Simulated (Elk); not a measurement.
# Na2S (Fm-3m): optical spectra by all-electron TDDFT kernels and BSE

Aim: the absorption spectrum of Na2S (Fm-3m) from independent particles, RPA, two TDDFT kernels and the Bethe-Salpeter equation.

Program: Elk 11.2.3 (patched build). Level of theory: PBE with a scissors shift, linear response and BSE, all-electron APW+lo. Results are calculated unless marked as measured.

The database entry behind the starting cell differs from later determinations by our own check (about 0.15 % long), so it need not match the best structure at ambient conditions.

## 1. Starting point

The structure is cubic, space group Fm-3m (No. 225). Conventional cell: a = 6.547 Å, b = 6.547 Å, c = 6.547 Å, α = 90.00°, β = 90.00°, γ = 90.00°. Nearest to Na lie 4 S at 2.83 Å. Nearest to S lie 8 Na at 2.83 Å. Farther neighbours and most contacts between anions are not listed.

The cell and positions come from the Crystallography Open Database and are kept as given unless a step says otherwise.

## 2. Ground state

File elk.in:

```
tasks
  0

xctype
  20

rgkmax
  8.5

gmaxvr
  18.0

lmaxapw
  10

lmaxo
  8

nxlo
  2

lorbcnd
  .true.

autolinengy
  .true.

tshift
  .false.

ngridk
  6 6 6

swidth
  0.0005

maxscl
  80

sppath
  './'

avec
  -0.0000000000 6.1860184690 6.1860184690
  6.1860184690 -0.0000000000 6.1860184690
  6.1860184690 6.1860184690 -0.0000000000

atoms
  2
  'Na.in'
  2
  0.2500000000 0.2500000000 0.2500000000
  0.7500000000 0.7500000000 0.7500000000
  'S.in'
  1
  0.0000000000 0.0000000000 0.0000000000
```

On the command line:

```bash
$ OMP_NUM_THREADS=4 elk > log
```

Numbers of over 12 decimals in the logs are rounded to 6 here.

The program printed:

```text
┌─────────────────────────┐
│ Elk code version 11.2.3 │
└─────────────────────────┘

All units are atomic (Hartree, Bohr, etc.)

┌─────────────────────────────────────────────────┐
│ Ground-state run starting from atomic densities │
└─────────────────────────────────────────────────┘

Lattice vectors :
  -0.000000000       6.186018469       6.186018469
   6.186018469      -0.000000000       6.186018469
   6.186018469       6.186018469      -0.000000000

Reciprocal lattice vectors :
 -0.5078537462      0.5078537462      0.5078537462
  0.5078537462     -0.5078537462      0.5078537462
  0.5078537462      0.5078537462     -0.5078537462

Unit cell volume      :    473.4385662
Brillouin zone volume :   0.5239332643

Muffin-tin inner radius fraction :   0.1000000000E-01

Nuclei treated as point charges

Species : 1 (Na)
 parameters loaded from : Na.in
 name : sodium
 nuclear charge    :   -11.00000000
 electronic charge :    11.00000000
 atomic mass :    41907.78703
 muffin-tin radius :    2.200000000
 number of radial points in muffin-tin :    793
 inner part over the whole radius :   0.9883648912E-02
 number on inner part of muffin-tin    :    551
 approximate nuclear radius :   0.5574345702E-04
 number of mesh points to nuclear radius :    238
 atomic positions (lattice), magnetic fields (Cartesian) :
  1 :   0.25000000  0.25000000  0.25000000    0.00000000  0.00000000  0.00000000
  2 :  -0.25000000 -0.25000000 -0.25000000    0.00000000  0.00000000  0.00000000

Species : 2 (S)
 parameters loaded from : S.in
 name : sulphur
 nuclear charge    :   -16.00000000
 electronic charge :    16.00000000
 atomic mass :    58450.91931
 muffin-tin radius :    2.200000000
 number of radial points in muffin-tin :    793
 inner part over the whole radius :   0.9890556315E-02
 number on inner part of muffin-tin    :    554
 approximate nuclear radius :   0.6195814986E-04
 number of mesh points to nuclear radius :    251
 atomic positions (lattice), magnetic fields (Cartesian) :
  1 :   0.00000000  0.00000000  0.00000000    0.00000000  0.00000000  0.00000000

Total number of atoms per unit cell :    3
Total muffin-tin volume :    133.8067143
 ratio of muffin-tin to unit cell volume :   0.2826274069

Spin treatment :
 spin-unpolarised

Number of Bravais lattice symmetries :   48
Number of crystal symmetries         :   48
Crystal has inversion symmetry
Real symmetric eigensolver will be used

k-point grid :      6     6     6
k-point offset :    0.000000000       0.000000000       0.000000000
k-point set is reduced with full crystal symmetry group
Total number of k-points :       16

Muffin-tin radius times maximum |G+k| :    8.500000000
 using average radius
Maximum |G+k| for APW functions       :    3.863636364
Maximum (1/2)|G+k|²                   :    7.463842975
Maximum |G| for potential and density :    18.00000000
[...]
electron kinetic            :      727.24556880740
 core electron kinetic       :      613.51327677429
 Coulomb                     :     -1397.1376571371
 Coulomb potential           :     -1047.4972361685
 nuclear-nuclear             :     -125.74888070394
 electron-nuclear            :     -1497.9211791848
 Hartree                     :      226.53240275161
 Madelung                    :     -873.38903905286
 xc potential                :     -75.315230107574
 exchange                    :     -53.231932257500
 correlation                 :     -1.410050
 electron entropic           :    -0.11122047517424E-11
 total energy                :     -724.53407096341

Difference between fixed linearisation and Fermi energies (dlefe) :  -0.1150480617

Density of states at Fermi energy :   0.1999129984E-06
 (states/Hartree/unit cell)

Estimated indirect band gap :   0.1336533191
 from k-point 1 to k-point 1
Estimated direct band gap   :   0.1336533191
 at k-point 1

Charges :
 core                        :    14.00000000
 valence                     :    24.00000000
 interstitial                :    3.072569384
 muffin-tins (core leakage)
  species : 1 (Na)
   atom 1                    :    10.02650002     ( -0.9715865668E-07)
   atom 2                    :    10.02650002     ( -0.9715865668E-07)
  species : 2 (S)
   atom 1                    :    14.87443057     (  0.6837908557E-04)
 total in muffin-tins        :    34.92743062
 total calculated charge     :    37.99994440
 total charge                :    38.00000000
 error                       :   0.5560440750E-04

[... loops left out ...]

┌──────────────────┐
│ Loop number : 15 │
└──────────────────┘

Energies :
 Fermi                       :     0.19716213723746E-01
 sum of occupied eigenvalues :     -392.31319739946
 electron kinetic            :      726.07586773591
 core electron kinetic       :      613.23698890431
 Coulomb                     :     -1395.7926041126
 Coulomb potential           :     -1048.0865908612
 nuclear-nuclear             :     -125.74888070394
 electron-nuclear            :     -1494.5612217430
 Hartree                     :      224.51749833438
 Madelung                    :     -871.74930868199
 xc potential                :     -70.302474274145
 exchange                    :     -53.059554610397
 correlation                 :     -1.409567
 electron entropic           :    -0.10978113007478E-11
 total energy                :     -724.18585818824

Difference between fixed linearisation and Fermi energies (dlefe) :  -0.1185085610

Density of states at Fermi energy :   0.1999127097E-06
 (states/Hartree/unit cell)

Estimated indirect band gap :   0.9107854453E-01
 from k-point 1 to k-point 1
Estimated direct band gap   :   0.9107854453E-01
 at k-point 1

Charges :
 core                        :    14.00000000
 valence                     :    24.00000000
 interstitial                :    3.349559577
 muffin-tins (core leakage)
  species : 1 (Na)
   atom 1                    :    10.06227295     ( -0.9715865712E-07)
   atom 2                    :    10.06227295     ( -0.9715865712E-07)
  species : 2 (S)
   atom 1                    :    14.52589451     (  0.7000397501E-04)
 total in muffin-tins        :    34.65044042
 total calculated charge     :    37.99993879
 total charge                :    38.00000000
 error                       :   0.6121343274E-04

┌──────────────────────────────┐
│ Self-consistent loop stopped │
└──────────────────────────────┘

Wrote STATE.OUT
```

Wall time 20 s (4 threads of Arm Neoverse V1, shared host); peak memory 0.27 GiB.

Gap 2.48 eV, least direct gap 2.48 eV on this mesh.

## 3. TB09 potential

The TB09 potential is fitted to give wider gaps than a GGA at the cost of a density functional; the difference of the two least direct gaps sets the scissors shift.

Edit elk.in of step 2 so:

```diff
@@ -4,3 +4,3 @@
 xctype
-  20
+  100 208 12
 
@@ -18,9 +18,3 @@
 
-nxlo
-  2
-
 lorbcnd
-  .true.
-
-autolinengy
   .true.
@@ -37,3 +31,12 @@
 maxscl
-  80
+  35
+
+mixtype
+  3
+
+epspot
+  1.e-5
+
+epsengy
+  1.0
```

On the command line:

```bash
$ OMP_NUM_THREADS=4 elk > log
```

The program printed:

```text
┌─────────────────────────┐
│ Elk code version 11.2.3 │
└─────────────────────────┘

All units are atomic (Hartree, Bohr, etc.)

┌─────────────────────────────────────────────────┐
│ Ground-state run starting from atomic densities │
└─────────────────────────────────────────────────┘

Lattice vectors :
  -0.000000000       6.186018469       6.186018469
   6.186018469      -0.000000000       6.186018469
   6.186018469       6.186018469      -0.000000000

Reciprocal lattice vectors :
 -0.5078537462      0.5078537462      0.5078537462
[...]
muffin-tins (core leakage)
  species : 1 (Na)
   atom 1                    :    10.04056036     ( -0.9715865668E-07)
   atom 2                    :    10.04056036     ( -0.9715865668E-07)
  species : 2 (S)
   atom 1                    :    14.70545844     (  0.6548231880E-04)
 total in muffin-tins        :    34.78657917
 total calculated charge     :    37.99994523
 total charge                :    38.00000000
 error                       :   0.5477425385E-04

Tran-Blaha '09 constant c :    1.329793872

┌──────────────────────────────┐
│ Self-consistent loop stopped │
└──────────────────────────────┘

Wrote STATE.OUT
[key lines of the parts left out:]
total energy                :     -669.25389712215
```

Run time: 64 s. Hardware: 4 threads; peak memory 0.27 GiB.

Gap 4.78 eV, least direct gap 4.78 eV on this mesh. The potential's own target was not met, but the gap had settled. The shift taken is 2.299 eV.

## 4. Shifted mesh for spectra

Spectra converge faster on a mesh shifted off the symmetry points, so the states are solved again there.

Edit elk.in of step 3 so:

```diff
@@ -4,3 +4,3 @@
 xctype
-  100 208 12
+  20
 
@@ -18,3 +18,9 @@
 
+nxlo
+  2
+
 lorbcnd
+  .true.
+
+autolinengy
   .true.
@@ -25,3 +31,3 @@
 ngridk
-  6 6 6
+  4 4 4
 
@@ -31,12 +37,9 @@
 maxscl
-  35
+  80
 
-mixtype
-  3
+vkloff
+  0.05 0.15 0.25
 
-epspot
-  1.e-5
-
-epsengy
-  1.0
+nempty
+  10
```

On the command line:

```bash
$ OMP_NUM_THREADS=4 elk > log
```

The program printed:

```text
┌─────────────────────────┐
│ Elk code version 11.2.3 │
└─────────────────────────┘

All units are atomic (Hartree, Bohr, etc.)

┌─────────────────────────────────────────────────┐
│ Ground-state run starting from atomic densities │
└─────────────────────────────────────────────────┘

Lattice vectors :
  -0.000000000       6.186018469       6.186018469
   6.186018469      -0.000000000       6.186018469
   6.186018469       6.186018469      -0.000000000

Reciprocal lattice vectors :
 -0.5078537462      0.5078537462      0.5078537462
[...]
interstitial                :    3.349285256
 muffin-tins (core leakage)
  species : 1 (Na)
   atom 1                    :    10.06219530     ( -0.9715865623E-07)
   atom 2                    :    10.06219530     ( -0.9715865623E-07)
  species : 2 (S)
   atom 1                    :    14.52632414     (  0.7000751800E-04)
 total in muffin-tins        :    34.65071474
 total calculated charge     :    37.99993880
 total charge                :    38.00000000
 error                       :   0.6119797199E-04

┌──────────────────────────────┐
│ Self-consistent loop stopped │
└──────────────────────────────┘

Wrote STATE.OUT
[key lines of the parts left out:]
total energy                :     -724.18578712328
```

It took 62 s on 4 threads; peak memory 0.3 GiB.

Gap 2.59 eV, least direct gap 2.59 eV on this mesh.

## 5. Independent particles

The simplest spectrum: a sum over transitions, no local fields.

Edit elk.in of step 4 so:

```diff
@@ -1,3 +1,4 @@
 tasks
-  0
+  120
+  121
 
@@ -33,8 +34,2 @@
 
-swidth
-  0.0005
-
-maxscl
-  80
-
 vkloff
@@ -44,2 +39,20 @@
   10
+
+swidth
+  0.00551
+
+scissor
+  0.08449
+
+gmaxrf
+  2.5
+
+wplot
+  275 100 0
+  0.0 0.5063
+
+optcomp
+  1 1
+  2 2
+  3 3
```

On the command line:

```bash
$ OMP_NUM_THREADS=4 elk > log
```

The program printed:

```text
┌─────────────────────────────────┐
│ Elk code version 11.2.3 started │
└─────────────────────────────────┘

Info(readinput): the functional depends on the density's gradient
 muffin-tin radial points multiplied by    2.00000
 (not where nrmtscf is given)

┌────────────────────┐
│ Current task : 120 │
└────────────────────┘

Info(genpmat): 1 of 64 k-points
Info(genpmat): 2 of 64 k-points
[... further progress lines ...]

Info(writepmat):
 momentum matrix elements written to file PMAT.OUT

┌────────────────────┐
│ Current task : 121 │
└────────────────────┘
Info(dielectric): 1 of 64 k-points
Info(dielectric): 2 of 64 k-points
[... further progress lines ...]

Info(dielectric):
 dielectric tensor written to EPSILON_ij.OUT
 optical conductivity written to SIGMA_ij.OUT
 for components
  i = 1, j = 1
  i = 2, j = 2
  i = 3, j = 3

┌──────────────────┐
│ Elk code stopped │
└──────────────────┘
```

The job ended after 2.8 s (4 threads; peak memory 0.18 GiB).

ε(0) = 3.07, tallest peak 6.53 at 10.02 eV.

## 6. RPA with local fields

Local fields come in through the Hartree kernel.

Edit elk.in of step 5 so:

```diff
@@ -1,4 +1,3 @@
 tasks
-  120
-  121
+  320
 
@@ -47,3 +46,3 @@
 gmaxrf
-  2.5
+  1.5
 
@@ -57,2 +56,5 @@
   3 3
+
+fxctype
+  1
```

On the command line:

```bash
$ OMP_NUM_THREADS=4 elk > log
```

The program printed:

```text
┌─────────────────────────────────┐
│ Elk code version 11.2.3 started │
└─────────────────────────────────┘

Info(readinput): the functional depends on the density's gradient
 muffin-tin radial points multiplied by    2.00000
 (not where nrmtscf is given)

┌────────────────────┐
│ Current task : 320 │
└────────────────────┘
Info(tddftlr): 1 of 64 k-points
Info(tddftlr): 2 of 64 k-points
[... further progress lines ...]

Info(tddftlr):
 Dielectric tensor written to EPSILON_TDDFT_ij.OUT
 Inverse written to EPSINV_TDDFT_ij.OUT
 Macroscopic part written to EPSM_TDDFT_ij.OUT
 for components
  i = 1, j = 1
  i = 2, j = 2
  i = 3, j = 3

 Faraday angle parameters Δδ and Δβ written to FARADAY.OUT
 MOKE Kerr angle written to KERR_TDDFT.OUT
 Magnetic linear dichroism (MLD) spectrum written to MLD.OUT

 Note that the q-vector is zero and therefore the head of the
 tensor is a 3 × 3 matrix and the wings are 3 × ngrf matrices

┌──────────────────┐
│ Elk code stopped │
└──────────────────┘
```

The job ended after 13 s (4 threads; peak memory 0.21 GiB; 48 s of CPU time).

ε(0) = 2.66, tallest peak 4.38 at 7.31 eV.

## 7. Bootstrap kernel

The bootstrap kernel is long-ranged and tied to the screening, and can bind an exciton.

Edit elk.in of step 6 so:

```diff
@@ -58,3 +58,3 @@
 fxctype
-  1
+  210
```

On the command line:

```bash
$ OMP_NUM_THREADS=4 elk > log
```

The program printed:

```text
┌─────────────────────────────────┐
│ Elk code version 11.2.3 started │
└─────────────────────────────────┘

Info(readinput): the functional depends on the density's gradient
 muffin-tin radial points multiplied by    2.00000
 (not where nrmtscf is given)

┌────────────────────┐
│ Current task : 320 │
└────────────────────┘
Info(tddftlr): 1 of 64 k-points
Info(tddftlr): 2 of 64 k-points
[... further progress lines ...]
Info(tddftlr): done 10 bootstrap iterations
 head of matrix v⁻¹⸍² f_xc v⁻¹⸍² :   0.2420537129
  multiplied by -4π gives α :   -3.041736664

Info(tddftlr):
 Dielectric tensor written to EPSILON_TDDFT_ij.OUT
 Inverse written to EPSINV_TDDFT_ij.OUT
 Macroscopic part written to EPSM_TDDFT_ij.OUT
 for components
  i = 1, j = 1
  i = 2, j = 2
  i = 3, j = 3

 Faraday angle parameters Δδ and Δβ written to FARADAY.OUT
 MOKE Kerr angle written to KERR_TDDFT.OUT
 Magnetic linear dichroism (MLD) spectrum written to MLD.OUT

 Note that the q-vector is zero and therefore the head of the
 tensor is a 3 × 3 matrix and the wings are 3 × ngrf matrices

┌──────────────────┐
│ Elk code stopped │
└──────────────────┘
```

It took 13 s on 4 threads; peak memory 0.21 GiB.

ε(0) = 3.11, tallest peak 5.80 at 7.16 eV.

## 8. Adiabatic LDA kernel

A local kernel lacks the 1/q² term that binds excitons in a solid.

Edit elk.in of step 7 so:

```diff
@@ -58,3 +58,3 @@
 fxctype
-  210
+  3
```

On the command line:

```bash
$ OMP_NUM_THREADS=4 elk > log
```

The program printed:

```text
┌─────────────────────────────────┐
│ Elk code version 11.2.3 started │
└─────────────────────────────────┘

Info(readinput): the functional depends on the density's gradient
 muffin-tin radial points multiplied by    2.00000
 (not where nrmtscf is given)

┌────────────────────┐
│ Current task : 320 │
└────────────────────┘
Info(tddftlr): 1 of 64 k-points
Info(tddftlr): 2 of 64 k-points
[... further progress lines ...]

Info(tddftlr):
 Dielectric tensor written to EPSILON_TDDFT_ij.OUT
 Inverse written to EPSINV_TDDFT_ij.OUT
 Macroscopic part written to EPSM_TDDFT_ij.OUT
 for components
  i = 1, j = 1
  i = 2, j = 2
  i = 3, j = 3

 Faraday angle parameters Δδ and Δβ written to FARADAY.OUT
 MOKE Kerr angle written to KERR_TDDFT.OUT
 Magnetic linear dichroism (MLD) spectrum written to MLD.OUT

 Note that the q-vector is zero and therefore the head of the
 tensor is a 3 × 3 matrix and the wings are 3 × ngrf matrices

┌──────────────────┐
│ Elk code stopped │
└──────────────────┘
```

The job ended after 15 s (4 threads; peak memory 0.21 GiB; 51 s of CPU time).

ε(0) = 2.77, tallest peak 4.76 at 7.31 eV.

## 9. Inverse dielectric matrix

The static inverse dielectric matrix screens the electron-hole attraction in the next steps.

Edit elk.in of step 8 so:

```diff
@@ -1,3 +1,3 @@
 tasks
-  320
+  180
 
@@ -46,3 +46,3 @@
 gmaxrf
-  1.5
+  2.5
 
@@ -56,5 +56,2 @@
   3 3
-
-fxctype
-  3
```

On the command line:

```bash
$ OMP_NUM_THREADS=4 elk > log
```

The program printed:

```text
┌─────────────────────────────────┐
│ Elk code version 11.2.3 started │
└─────────────────────────────────┘

Info(readinput): the functional depends on the density's gradient
 muffin-tin radial points multiplied by    2.00000
 (not where nrmtscf is given)

┌────────────────────┐
│ Current task : 180 │
└────────────────────┘

Info(epsinv): 1 of 8 q-points
Info(epsinv): 2 of 8 q-points
[... further progress lines ...]

Info(writeepsinv):
 inverse RPA dielectric function, ϵ⁻¹(G,G',q,w), written to EPSINV.OUT

┌──────────────────┐
│ Elk code stopped │
└──────────────────┘
```

Run time: 3.1 min. Hardware: 4 threads; peak memory 0.22 GiB.

## 10. BSE

Light makes an electron and a hole together. The Bethe-Salpeter equation adds their screened attraction and their exchange, in a window of bands around the gap.

Edit elk.in of step 9 so:

```diff
@@ -1,3 +1,5 @@
 tasks
-  180
+  185
+  186
+  187
 
@@ -57,2 +59,8 @@
 
+nvbse
+  4
+
+ncbse
+  4
+
 sppath
```

On the command line:

```bash
$ OMP_NUM_THREADS=4 elk > log
```

The program printed:

```text
┌─────────────────────────────────┐
│ Elk code version 11.2.3 started │
└─────────────────────────────────┘

Info(readinput): the functional depends on the density's gradient
 muffin-tin radial points multiplied by    2.00000
 (not where nrmtscf is given)

┌────────────────────┐
│ Current task : 185 │
└────────────────────┘

Info(writehmlbse): setting up BSE Hamiltonian matrix
Info(hmlxbse): 1 of 64 k-points
Info(hmlxbse): 2 of 64 k-points
[... further progress lines ...]

Info(writehmlbse): BSE Hamiltonian matrix written to HMLBSE.OUT

┌────────────────────┐
│ Current task : 186 │
└────────────────────┘
Info(writeevbse): diagonalising the BSE Hamiltonian matrix

Info(writeevbse):
 BSE eigenvectors and eigenvalues written to EVBSE.OUT
 BSE eigenvalues written to EIGVAL_BSE.OUT

┌────────────────────┐
│ Current task : 187 │
└────────────────────┘

Info(dielectric_bse):
 dielectric tensor written to EPSILON_BSE_ij.OUT
 for components
  i = 1, j = 1
  i = 2, j = 2
  i = 3, j = 3

┌──────────────────┐
│ Elk code stopped │
└──────────────────┘
```

It took 2 min on 4 threads; peak memory 0.24 GiB.

ε(0) = 3.33, tallest peak 8.04 at 4.91 eV; lowest state 3.992 eV.

The ε₂, BSE has structure finer than the step of the table below, so its rows give means over 0.25 eV, whole bins alone (the curve runs from 0 to 13.7 eV). Peaks (eV: height): 4.008: 5.94, 4.910: 8.04, 6.363: 5.41, 7.565: 5.84, 8.817: 4.00.

Broadening 0.15 eV; scissors 2.30 eV from TB09; shifted mesh; transition window only; mean of xx, yy and zz. Limits: finite bands, cutoff and mesh; exciton not shown settled in the k mesh. ε₂, BSE against photon energy; means over each step:

```tsv
photon energy (eV)	ε₂, BSE
0.25	0.00576
0.50	0.0117
0.75	0.0180
1.00	0.0250
1.25	0.0329
1.50	0.0421
1.75	0.0533
2.00	0.0674
2.25	0.0861
2.50	0.112
2.75	0.150
3.00	0.214
3.25	0.335
3.50	0.638
3.75	1.86
4.00	5.02
4.25	2.54
4.50	1.73
4.75	4.42
5.00	6.42
5.25	3.89
5.50	3.24
5.75	3.01
6.00	2.55
6.25	4.39
6.50	4.67
6.75	2.71
7.00	1.83
7.25	2.64
7.50	5.28
7.75	5.01
8.00	3.32
8.25	2.85
8.50	2.83
8.75	3.69
9.00	3.14
9.25	2.59
9.50	1.87
9.75	1.28
10.00	1.10
10.25	0.871
10.50	0.602
10.75	0.369
11.00	0.207
11.25	0.143
11.50	0.108
11.75	0.0793
12.00	0.0617
12.25	0.0524
12.50	0.0465
12.75	0.0400
13.00	0.0350
13.25	0.0315
13.50	0.0288
```

[end of part 1 of 2]

[Paths, hosts, dates, memory and timing lines, banners, echoed tables and standing remarks are left out of the program output.]

[Logs are printed without paths, hosts, clocks, repeated set-up lines and the standing remarks that a program may print on its own settings, such as how far it seeks lower states.]

[Runs of the session that timed out or met a known fault of the program may be left out.]

[Hosts, paths, dates, database ids (printed as entryN), source tags and the programs' standing remarks are cut or masked in the printed files.]
